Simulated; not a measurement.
# The substitutional impurity La_Ca in CaO (Fm-3m) at charge −1

How does the lattice of CaO (Fm-3m) respond to La_Ca at charge −1, and which states lie at the filling edge? The model is a cell of 54 host atoms with 1 Ca taken out and 1 La put in.

Main program and level: unnamed code; plane-wave PAW DFT, r2SCAN; relaxation and single points of a defect supercell at fixed charge in a uniform background.

**1. Set-up**

The cell holds 54 atoms: 26 Ca, 27 O and 1 La. Its edges and angles: a = 10.173 Å, b = 10.173 Å, c = 10.173 Å, α = 60.0°, β = 60.0°, γ = 60.0°. It derives from CaO (space group Fm-3m). Nearest the centre at fractional (0.667, 0.667, 0.333): La51 at 0.00 Å, O28 at 2.40 Å, O44 at 2.40 Å, O32 at 2.40 Å, O34 at 2.40 Å, O46 at 2.40 Å, O50 at 2.40 Å, Ca21 at 3.39 Å. The cell carries charge −1.

Known beforehand: the electronic dielectric constant, 3.85, and the static one, 16.67, computed on the host (DFPT, PBEsol, on the r2SCAN cell), and a cell off the functional's own equilibrium shifts the ionic part.

The cell's shortest repeat is 10.2 Å.

**2. Geometry, r2SCAN**

Random displacements of about 0.05 Å break the site symmetry at the start, so that the relaxation can reach a distorted minimum if there is one. Forces are taken at one point at (¼, ¼, ¼). The cell holds 1 electron more than the neutral one, with a uniform background that keeps it neutral on the whole.

Input file qm1.relax/input.yaml:

```yaml
crystal:
  lattice:
    - [0.0, 7.19307716, 7.19307716]
    - [7.19307716, 0.0, 7.19307716]
    - [7.19307716, 7.19307716, 0.0]
  atoms:
    - { symbol: Ca, position: [0.0, 0.0, 0.0] }
    - { symbol: O, position: [0.16666667, 0.16666667, 0.16666667] }
    - { symbol: Ca, position: [0.0, 0.0, 0.33333333] }
    - { symbol: O, position: [0.16666667, 0.16666667, 0.5] }
    - { symbol: Ca, position: [0.0, 0.0, 0.66666667] }
    - { symbol: O, position: [0.16666667, 0.16666667, 0.83333333] }
    - { symbol: Ca, position: [0.0, 0.33333333, 0.0] }
    - { symbol: O, position: [0.16666667, 0.5, 0.16666667] }
    - { symbol: Ca, position: [0.0, 0.33333333, 0.33333333] }
    - { symbol: O, position: [0.16666667, 0.5, 0.5] }
    - { symbol: Ca, position: [0.0, 0.33333333, 0.66666667] }
    - { symbol: O, position: [0.16666667, 0.5, 0.83333333] }
    - { symbol: Ca, position: [0.0, 0.66666667, 0.0] }
    - { symbol: O, position: [0.16666667, 0.83333333, 0.16666667] }
    - { symbol: Ca, position: [0.0, 0.66666667, 0.33333333] }
    - { symbol: O, position: [0.16666667, 0.83333333, 0.5] }
    - { symbol: Ca, position: [0.0, 0.66666667, 0.66666667] }
    - { symbol: O, position: [0.16666667, 0.83333333, 0.83333333] }
    - { symbol: Ca, position: [0.33333333, 0.0, 0.0] }
    - { symbol: O, position: [0.5, 0.16666667, 0.16666667] }
    - { symbol: Ca, position: [0.33333333, 0.0, 0.33333333] }
    - { symbol: O, position: [0.5, 0.16666667, 0.5] }
    - { symbol: Ca, position: [0.33333333, 0.0, 0.66666667] }
    - { symbol: O, position: [0.5, 0.16666667, 0.83333333] }
    - { symbol: Ca, position: [0.33333333, 0.33333333, 0.0] }
    - { symbol: O, position: [0.5, 0.5, 0.16666667] }
    - { symbol: Ca, position: [0.33333333, 0.33333333, 0.33333333] }
    - { symbol: O, position: [0.5, 0.5, 0.5] }
    - { symbol: Ca, position: [0.33333333, 0.33333333, 0.66666667] }
    - { symbol: O, position: [0.5, 0.5, 0.83333333] }
    - { symbol: Ca, position: [0.33333333, 0.66666667, 0.0] }
    - { symbol: O, position: [0.5, 0.83333333, 0.16666667] }
    - { symbol: Ca, position: [0.33333333, 0.66666667, 0.33333333] }
    - { symbol: O, position: [0.5, 0.83333333, 0.5] }
    - { symbol: Ca, position: [0.33333333, 0.66666667, 0.66666667] }
    - { symbol: O, position: [0.5, 0.83333333, 0.83333333] }
    - { symbol: Ca, position: [0.66666667, 0.0, 0.0] }
    - { symbol: O, position: [0.83333333, 0.16666667, 0.16666667] }
    - { symbol: Ca, position: [0.66666667, 0.0, 0.33333333] }
    - { symbol: O, position: [0.83333333, 0.16666667, 0.5] }
    - { symbol: Ca, position: [0.66666667, 0.0, 0.66666667] }
    - { symbol: O, position: [0.83333333, 0.16666667, 0.83333333] }
    - { symbol: Ca, position: [0.66666667, 0.33333333, 0.0] }
    - { symbol: O, position: [0.83333333, 0.5, 0.16666667] }
    - { symbol: Ca, position: [0.66666667, 0.33333333, 0.33333333] }
    - { symbol: O, position: [0.83333333, 0.5, 0.5] }
    - { symbol: Ca, position: [0.66666667, 0.33333333, 0.66666667] }
    - { symbol: O, position: [0.83333333, 0.5, 0.83333333] }
    - { symbol: Ca, position: [0.66666667, 0.66666667, 0.0] }
    - { symbol: O, position: [0.83333333, 0.83333333, 0.16666667] }
    - { symbol: La, position: [0.66666667, 0.66666667, 0.33333333] }
    - { symbol: O, position: [0.83333333, 0.83333333, 0.5] }
    - { symbol: Ca, position: [0.66666667, 0.66666667, 0.66666667] }
    - { symbol: O, position: [0.83333333, 0.83333333, 0.83333333] }
  host:
    repeats: [3, 3, 3]
    atoms:
      - { symbol: Ca, position: [0.0, 0.0, 0.0] }
      - { symbol: O, position: [0.5, 0.5, 0.5] }
total_charge: -1
basis:
  ecutwfc: 500
  xc_grid: 2
hamiltonian:
  xc: r2scan
  pseudopotentials: { kind: paw, paw: { folder: soft_1 } }
kpoints:
  mp_grid: { grid: [1, 1, 1], shift: [0.25, 0.25, 0.25] }
scf:
  occupations: { method: fixed }
  max_iter: 60
output:
  forces: true
  charged_corrections:
    epsilon: 3.85
    static_epsilon: 16.67
    defect_position: [0.666667, 0.666667, 0.333333]
relax:
  f_tol: 0.02
  max_steps: 80
  random_displacement: { amplitude: 0.05, seed: 9801 }
checkpoint:
  write: "../qm1.relax.run"
  compress: false
  write_wavefunctions: true
  write_every: 100000
```

Launch:

```sh
> dft run input.yaml --threads 4 --pin off --max-ram 7536MiB --backend cpu --events-out ev --progress --plain --runs-dir out
```

Numbers of over 12 decimals in the logs are rounded to 6 here.

The program printed:

```text
[... repeated set-up lines and file paths are left out, and long positions are rounded to six places ...]
Engine: dft, aarch64-unknown-linux-gnu
Pseudopotentials: kind: paw
Pseudopotential: Ca, paw, valence charge 10, recommended cutoff 500 eV (meta_gga), soft_1/Ca.paw
Pseudopotential: O, paw, valence charge 6, recommended cutoff 500 eV (meta_gga), soft_1/O.paw
Pseudopotential: La, paw, valence charge 11, recommended cutoff 500 eV (meta_gga), soft_1/La.paw
Functional definition: r2SCAN
  parameter k0 = 0.174
  parameter k1 = 0.065
  parameter a1 = 4.9479
  exchange = r2scan_x(k0 = k0, k1 = k1, a1 = a1)
  correlation = r2scan_c
Crystal: 54 atoms, lattice volume = 744.345 Å³
Basis set: ecut = 500 eV, 18883 PW (Γ), exchange–correlation on 150×150×150 points (8 copies of the dense FFT grid, shifted against one another)
Bands: 271, of which v1, the nominal top of the filled ones, is band 217 counted from 1 (216 counted from 0)
Symmetry: 1 space group operations
k-points: 1
Non-local potential: Ca, projectors of the file, l = 0: 3, l = 1: 2, l = 2: 2
Non-local potential: O, projectors of the file, l = 0: 2, l = 1: 2, l = 2: 1
Non-local potential: La, projectors of the file, l = 0: 3, l = 1: 2, l = 2: 2, l = 3: 3
PAW form: soft (Blöchl's): semilocal exchange-correlation on the pseudo side does not see the compensation charge
PAW frozen core: Ca, regenerated for the run's functional (the file was generated under x = pbe(κ = 0.804, μ = 0.219515), c = pbe(β = 0.066725))
PAW frozen core: O, regenerated for the run's functional (the file was generated under x = pbe(κ = 0.804, μ = 0.219515), c = pbe(β = 0.066725))
PAW frozen core: La, regenerated for the run's functional (the file was generated under x = pbe(κ = 0.804, μ = 0.219515), c = pbe(β = 0.066725))
PAW one-centre angular grid: Ca, 302 points (default); XC on 160 Gauss nodes
PAW one-centre angular grid: O, 302 points (default); XC on 160 Gauss nodes
PAW one-centre angular grid: La, 974 points (default); XC on 160 Gauss nodes
Initial density: superposition of atomic densities (chi_scale 0.1, normalization cell, long waves kept (reshape's long-wave potential 0.04 eV rms))
Initial wavefunctions: pseudopotential atomic-orbital guess
Functional: x = r2scan, c = r2scan; τ floored in thin density (d = 2e-4 eV/Å³)
SCF iter   1: F=—  HF=-69072.727075 eV  |F-HF|=—  |Δ(HF+E_count)|=         —  Δρ=8.96e-2  dr2=5.07e1  dr2_τ=1.22e0  ethr=3.10e-3  ⟨swp⟩=7.0  Hψ=855  notcnv=0  defer=54
preconditioner: auto → Resta (q_TF=auto, 2.494 Å⁻¹)  ε∞=3.2  [insulator: Δε(μ)=0.024 eV  Ē_g=17.740 eV  n_scr=180 (ndim 8)  ℏωp=26.5 eV  f_vac=0.000  ε∞_Penn≈3.2]
SCF iter   2: F=—  HF=-69068.247772 eV  |F-HF|=—  |Δ(HF+E_count)|=    4.48e0  Δρ=3.58e-2  dr2=1.03e1  dr2_τ=1.73e0  ethr=3.10e-3  ⟨swp⟩=2.0  Hψ=515  notcnv=0  defer=52
SCF iter   3: F=—  HF=-69067.936797 eV  |F-HF|=—  |Δ(HF+E_count)|=   3.11e-1  Δρ=1.77e-2  dr2=2.41e0  dr2_τ=1.43e-1  ethr=2.38e-3  ⟨swp⟩=2.0  Hψ=344  notcnv=0  defer=51
SCF iter   4: F=—  HF=-69068.939498 eV  |F-HF|=—  |Δ(HF+E_count)|=    1.00e0  Δρ=4.45e-3  dr2=1.22e-1  dr2_τ=1.17e-2  ethr=5.56e-4  ⟨swp⟩=2.0  Hψ=442  notcnv=0  defer=51
SCF iter   5: F=—  HF=-69068.978113 eV  |F-HF|=—  |Δ(HF+E_count)|=   3.86e-2  Δρ=3.20e-3  dr2=1.26e-1  dr2_τ=5.69e-3  ethr=2.82e-5  ⟨swp⟩=3.0  Hψ=418  notcnv=0  defer=52
SCF iter   6: F=—  HF=-69068.966715 eV  |F-HF|=—  |Δ(HF+E_count)|=   1.14e-2  Δρ=6.95e-4  dr2=5.50e-3  dr2_τ=2.61e-4  ethr=2.82e-5  ⟨swp⟩=3.0  Hψ=307  notcnv=0  defer=52
SCF iter   7: F=—  HF=-69068.968333 eV  |F-HF|=—  |Δ(HF+E_count)|=   1.62e-3  Δρ=3.42e-4  dr2=1.12e-3  dr2_τ=6.93e-5  ethr=1.27e-6  ⟨swp⟩=2.0  Hψ=464  notcnv=0  defer=52
SCF iter   8: F=—  HF=-69068.968469 eV  |F-HF|=—  |Δ(HF+E_count)|=   1.37e-4  Δρ=1.08e-4  dr2=8.19e-5  dr2_τ=9.56e-6  ethr=2.59e-7  ⟨swp⟩=2.0  Hψ=307  notcnv=0  defer=52
SCF iter   9: F=—  HF=-69068.968507 eV  |F-HF|=—  |Δ(HF+E_count)|=   3.73e-5  Δρ=5.66e-5  dr2=2.79e-5  dr2_τ=1.92e-6  ethr=1.89e-8  ⟨swp⟩=2.0  Hψ=413  notcnv=0  defer=52
SCF iter  10: F=-69068.968507 eV  HF=-69068.968508 eV  |F-HF|=5.39e-7  |Δ(HF+E_count)|=   1.21e-6  Δρ=1.45e-5  dr2=1.71e-6  dr2_τ=1.85e-7  ethr=2.30e-9  ⟨swp⟩=6.0  Hψ=902  notcnv=0
SCF 1 converged in 10 iterations: F = -69068.968507 eV  dr2 = 1.71e-6
  greatest PAW one-centre occupation: 0.995 electrons in one spin orbital (limit 2), on the Ca atom at site 24 (counted from 0), in its partial waves of l = 0
relax step   1: F+E_penalty+E_count = -69068.96850739 eV  Δ(F+E_penalty+E_count) = +0.000e0 eV  max|allowed force component| = 8.241e-1 eV/Å  Δτ_max = 0.0000 Å  (10 SCF iters, dr2 threshold 1.00e-5 eV, accepted)
[... the SCF cycles and remarks between the steps are left out from here to the last step ...]
relax step   2: F+E_penalty+E_count = -69069.05080811 eV  Δ(F+E_penalty+E_count) = -8.230e-2 eV  max|allowed force component| = 9.994e-1 eV/Å  Δτ_max = 0.1582 Å  (7 SCF iters, dr2 threshold 4.24e-5 eV, accepted)
relax step   3: F+E_penalty+E_count = -69069.64330356 eV  Δ(F+E_penalty+E_count) = -5.925e-1 eV  max|allowed force component| = 1.631e-1 eV/Å  Δτ_max = 0.1194 Å  (6 SCF iters, dr2 threshold 6.24e-5 eV, accepted)
relax step   4: F+E_penalty+E_count = -69069.67088317 eV  Δ(F+E_penalty+E_count) = -2.758e-2 eV  max|allowed force component| = 1.069e-1 eV/Å  Δτ_max = 0.0163 Å  (6 SCF iters, dr2 threshold 1.66e-6 eV, accepted)
relax step   5: F+E_penalty+E_count = -69069.63691611 eV  Δ(F+E_penalty+E_count) = +3.397e-2 eV  max|allowed force component| = 2.165e-1 eV/Å  Δτ_max = 0.0683 Å  (8 SCF iters, dr2 threshold 7.14e-7 eV, rejected (line search))
relax step   6: F+E_penalty+E_count = -69069.68434681 eV  Δ(F+E_penalty+E_count) = -1.346e-2 eV  max|allowed force component| = 4.577e-2 eV/Å  Δτ_max = 0.0203 Å  (8 SCF iters, accepted)
relax step   7: F+E_penalty+E_count = -69069.68507268 eV  Δ(F+E_penalty+E_count) = -7.259e-4 eV  max|allowed force component| = 4.559e-2 eV/Å  Δτ_max = 0.0165 Å  (7 SCF iters, accepted)
SCF iter   1: F=—  HF=-69069.682855 eV  |F-HF|=—  |Δ(HF+E_count)|=         —  Δρ=5.21e-4  dr2=2.37e-3  dr2_τ=1.38e-2  ethr=7.17e-6  ⟨swp⟩=5.0  Hψ=491  notcnv=0  defer=52
SCF iter   2: F=—  HF=-69069.685284 eV  |F-HF|=—  |Δ(HF+E_count)|=   2.43e-3  Δρ=2.20e-4  dr2=3.45e-4  dr2_τ=4.18e-5  ethr=5.46e-7  ⟨swp⟩=2.0  Hψ=506  notcnv=0  defer=52
SCF iter   3: F=—  HF=-69069.685245 eV  |F-HF|=—  |Δ(HF+E_count)|=   3.98e-5  Δρ=9.63e-5  dr2=6.41e-5  dr2_τ=1.01e-5  ethr=7.96e-8  ⟨swp⟩=2.0  Hψ=413  notcnv=0  defer=52
SCF iter   4: F=—  HF=-69069.686682 eV  |F-HF|=—  |Δ(HF+E_count)|=   1.44e-3  Δρ=3.08e-5  dr2=5.62e-6  dr2_τ=6.42e-7  ethr=1.48e-8  ⟨swp⟩=2.0  Hψ=327  notcnv=0  defer=49
SCF iter   5: F=—  HF=-69069.686683 eV  |F-HF|=—  |Δ(HF+E_count)|=   1.63e-6  Δρ=6.23e-6  dr2=2.61e-7  dr2_τ=4.78e-8  ethr=1.29e-9  ⟨swp⟩=2.0  Hψ=413  notcnv=0  defer=49
SCF iter   6: F=-69069.686683 eV  HF=-69069.686683 eV  |F-HF|=9.02e-10  |Δ(HF+E_count)|=   5.26e-8  Δρ=2.84e-6  dr2=4.52e-8  dr2_τ=3.79e-9  ethr=2.30e-11  ⟨swp⟩=4.0  Hψ=900  notcnv=0
SCF 8 converged in 6 iterations: F = -69069.686683 eV  dr2 = 4.52e-8
relax step   8: F+E_penalty+E_count = -69069.68668341 eV  Δ(F+E_penalty+E_count) = -1.611e-3 eV  max|allowed force component| = 1.239e-2 eV/Å  Δτ_max = 0.0067 Å  (6 SCF iters, accepted)
NSCF: frozen V_eff on 1 k-points
the band table was solved once a step of the walk had ended and its energy, with any forces and stress, was formed, with the checks that follow a solve (1242 applications of the Hamiltonian). They found nothing against the state; [...]
iter 1 solved again at ethr=1.04e-11 eV; its pass at ethr=3.10e-3 eV (dr2=4.52e-8 eV) is discarded
SCF iter   1: F=—  HF=-69069.686683 eV  |F-HF|=—  |Δ(HF+E_count)|=         —  Δρ=2.84e-6  dr2=4.51e-8  dr2_τ=3.78e-9  ethr=1.04e-11  ⟨swp⟩=1.0  Hψ=753  notcnv=0
SCF iter   2: F=-69069.686683 eV  HF=-69069.686683 eV  |F-HF|=4.41e-9  |Δ(HF+E_count)|=   7.76e-9  Δρ=1.52e-6  dr2=1.24e-8  dr2_τ=1.42e-9  ethr=1.04e-11  ⟨swp⟩=3.0  Hψ=683  notcnv=0
SCF 9 converged in 2 iterations: F = -69069.686683 eV  dr2 = 1.24e-8
NSCF: frozen V_eff on 1 k-points
the band table was solved once a step of the walk had ended and its energy, with any forces and stress, was formed, with the checks that follow a solve (887 applications of the Hamiltonian). They found nothing against the state; [...]
SCF converged after 2 iterations
Free energy (F): -69069.686683 eV
Harris-Foulkes:  -69069.686683 eV  (|F-HF|=4.41e-9)
Internal energy: -69069.686683 eV  (E = F + TS)
E sigma→0 (E₀):  -69069.686683 eV
Fermi energy:    12.055044 eV
--- Per-component energies (eV) ---
  E_band       = -2853.388676
  E_kinetic    = 11486.081868
  E_local      = -23497.271769  (includes V_loc(G=0)·N_el)
  E_nonlocal   = 3814.327560
  E_hartree    = 7830.682591
  E_xc         = -5424.651523
  E_vxc        = -7690.272873  (∫ρ·V_xc dr)
  E_paw        = -32536.555405  (= ΣΔE_a)
  E_vpaw       = -3097.679509  (= ΣTr[D̂ρ^β])
  E_aug_tail   = 0.007257  (compensation charges beyond the density's cutoff)
  E_vtau       = 470.053596  (kinetic-family band-sum trace: ∫τ·v_τ [+ j·A + Jᵃ·Aᵃ] dr)
  E_ewald      = -30735.775772
  E_core_change = -6.531491  (= ΣΔE_core)
  E_smearing   = -0.000000  (= −TS)
  E_closure    = 0.000000  (closes the sum)
  E_deformation_potential = -19.665469  (in the stress; not in F)
  Σ components = -69069.686683   (vs F -69069.686683, Δ=0.00e0)
--- Forces (eV/Å), atoms counted from 1 ---
  atom   1  Ca     0.00339384     0.00138096     0.00003682
  atom   2  O      0.00176954    -0.00254809    -0.00144722
  [... 25 atoms left out ...]
  atom  28  O     -0.00241574     0.00180495    -0.00754435
  [... 3 atoms left out ...]
  atom  32  O     -0.00190185    -0.00636982     0.00226355
  atom  33  Ca     0.00042155    -0.00082908    -0.00198737
  atom  34  O     -0.00715128    -0.00034031    -0.00113384
  atom  35  Ca     0.00551373     0.00214944    -0.00210837
  [... 8 atoms left out ...]
  atom  44  O      0.01278254     0.00034008    -0.00065150
  atom  45  Ca     0.00013646     0.00293759    -0.00026339
  atom  46  O     -0.00183153     0.00597913     0.00557385
  [... 3 atoms left out ...]
  atom  50  O     -0.00116109     0.00368724     0.00680678
  atom  51  La    -0.00572180     0.00067961     0.00023234
  [... 3 atoms left out ...]
  max |Σ_I F_I| component: 2.28e-2 eV/Å
--- Charged-cell corrections in eV (Makov–Payne, q = -1.000 e, ε = 16.670) ---
  F (periodic)     = -69069.686683  (uncorrected; the corrections below are reported, never added to it)
  E_corr1          = +0.137647  (monopole, q²α_M/2εL)
  F Makov-Payne    = -69069.549036  (F + E_corr1; no measured alignment; for a localised charge, not one spread in a band: unchecked)
  no potential alignment in this run, which stands beside a crystal: run the host's input off dft write-host-input, and read the two finished runs by dft place-levels (neither reads a slab, a wire or a sheet, whose cell leaves a vacuum)
--- Band table (eV) ---
  k-point 0: bands = ["-31.2805", "-31.2590", "-31.2514", "-31.2207", [... 263 left out ...] "15.6688", "15.7838", "15.8840", "15.8849"]
--- Relaxed structure (8 steps of the walk, 7 accepted, 0 SCFs on fresh bases) ---
  F+E_penalty+E_count = -69069.68668341 eV   max|allowed force component| = 1.239e-2 eV/Å
  atoms:
    - { symbol: Ca, position: [0.000458, 0.001301, -0.001636] }
    - { symbol: O, position: [0.165993, 0.166616, 0.167222] }
    [... 25 atoms left out ...]
    - { symbol: O, position: [0.495012, 0.495863, 0.507551] }
    [... 3 atoms left out ...]
    - { symbol: O, position: [0.495001, 0.841003, 0.162391] }
    - { symbol: Ca, position: [0.332602, 0.665589, 0.332114] }
    - { symbol: O, position: [0.491918, 0.838192, 0.504750] }
    - { symbol: Ca, position: [0.328929, 0.666965, 0.670526] }
    [... 8 atoms left out ...]
    - { symbol: O, position: [0.840409, 0.495578, 0.162112] }
    - { symbol: Ca, position: [0.664751, 0.333466, 0.332097] }
    - { symbol: O, position: [0.837094, 0.492751, 0.504735] }
    [... 3 atoms left out ...]
    - { symbol: O, position: [0.837110, 0.838132, 0.159330] }
    - { symbol: La, position: [0.666194, 0.666891, 0.333449] }
    [... 3 atoms left out ...]
```

It took 1.8 min on 4 threads of Arm Neoverse V2, shared host; peak memory 1.9 GiB; 7.1 min of CPU time.

Relaxation path:

```csv
step,energy less that of the first step (eV),largest force component (eV/Å)
1,0.0000,0.8241
2,-0.0823,0.9994
3,-0.6748,0.1631
4,-0.7024,0.1069
5,-0.6684,0.2165
6,-0.7158,0.0458
7,-0.7166,0.0456
8,-0.7182,0.0124
```

Relaxation step 5 was tried and not accepted.

The atoms that moved most (Å, from the sites as typed, ahead of the random displacement, the mean shift of all atoms taken out):

```csv
atom,dx,dy,dz,length
O44,-0.067,0.021,0.021,0.074
O34,0.066,-0.021,-0.021,0.073
O46,-0.021,0.064,-0.023,0.071
O50,-0.021,-0.023,0.064,0.071
O32,0.022,-0.064,0.021,0.071
O28,0.022,0.022,-0.063,0.070
Ca47,0.000,0.029,-0.028,0.041
Ca37,0.001,-0.028,0.029,0.040
```

The largest force component ends at 0.0124 eV/Å, within the tolerance of 0.02 eV/Å. The energy fell by 0.72 eV, counted from the randomly displaced start.

Neighbours of La51 at the end:

```csv
atom,distance (Å)
O50,2.461
O46,2.462
O28,2.462
O32,2.462
O34,2.465
O44,2.465
Ca53,3.406
Ca39,3.406
Ca49,3.406
Ca45,3.406
Ca15,3.406
Ca33,3.407
Ca21,3.430
Ca35,3.430
Ca9,3.430
Ca13,3.431
```

(Part 1 of 2 ends here.)

[Logs are printed without paths, hosts, clocks, repeated set-up lines and the standing remarks that a program may print on its own settings, such as how far it seeks lower states.]

[Hosts, paths, dates, database ids (printed as entryN), source tags and the programs' standing remarks are cut or masked in the printed files.]

[A defect's name tells the site on which it was built; relaxed atoms can leave that site.]

[For some hosts the program warned that the k-mesh of the response run may be too coarse for force constants and the static dielectric constant; such warnings are not shown here.]
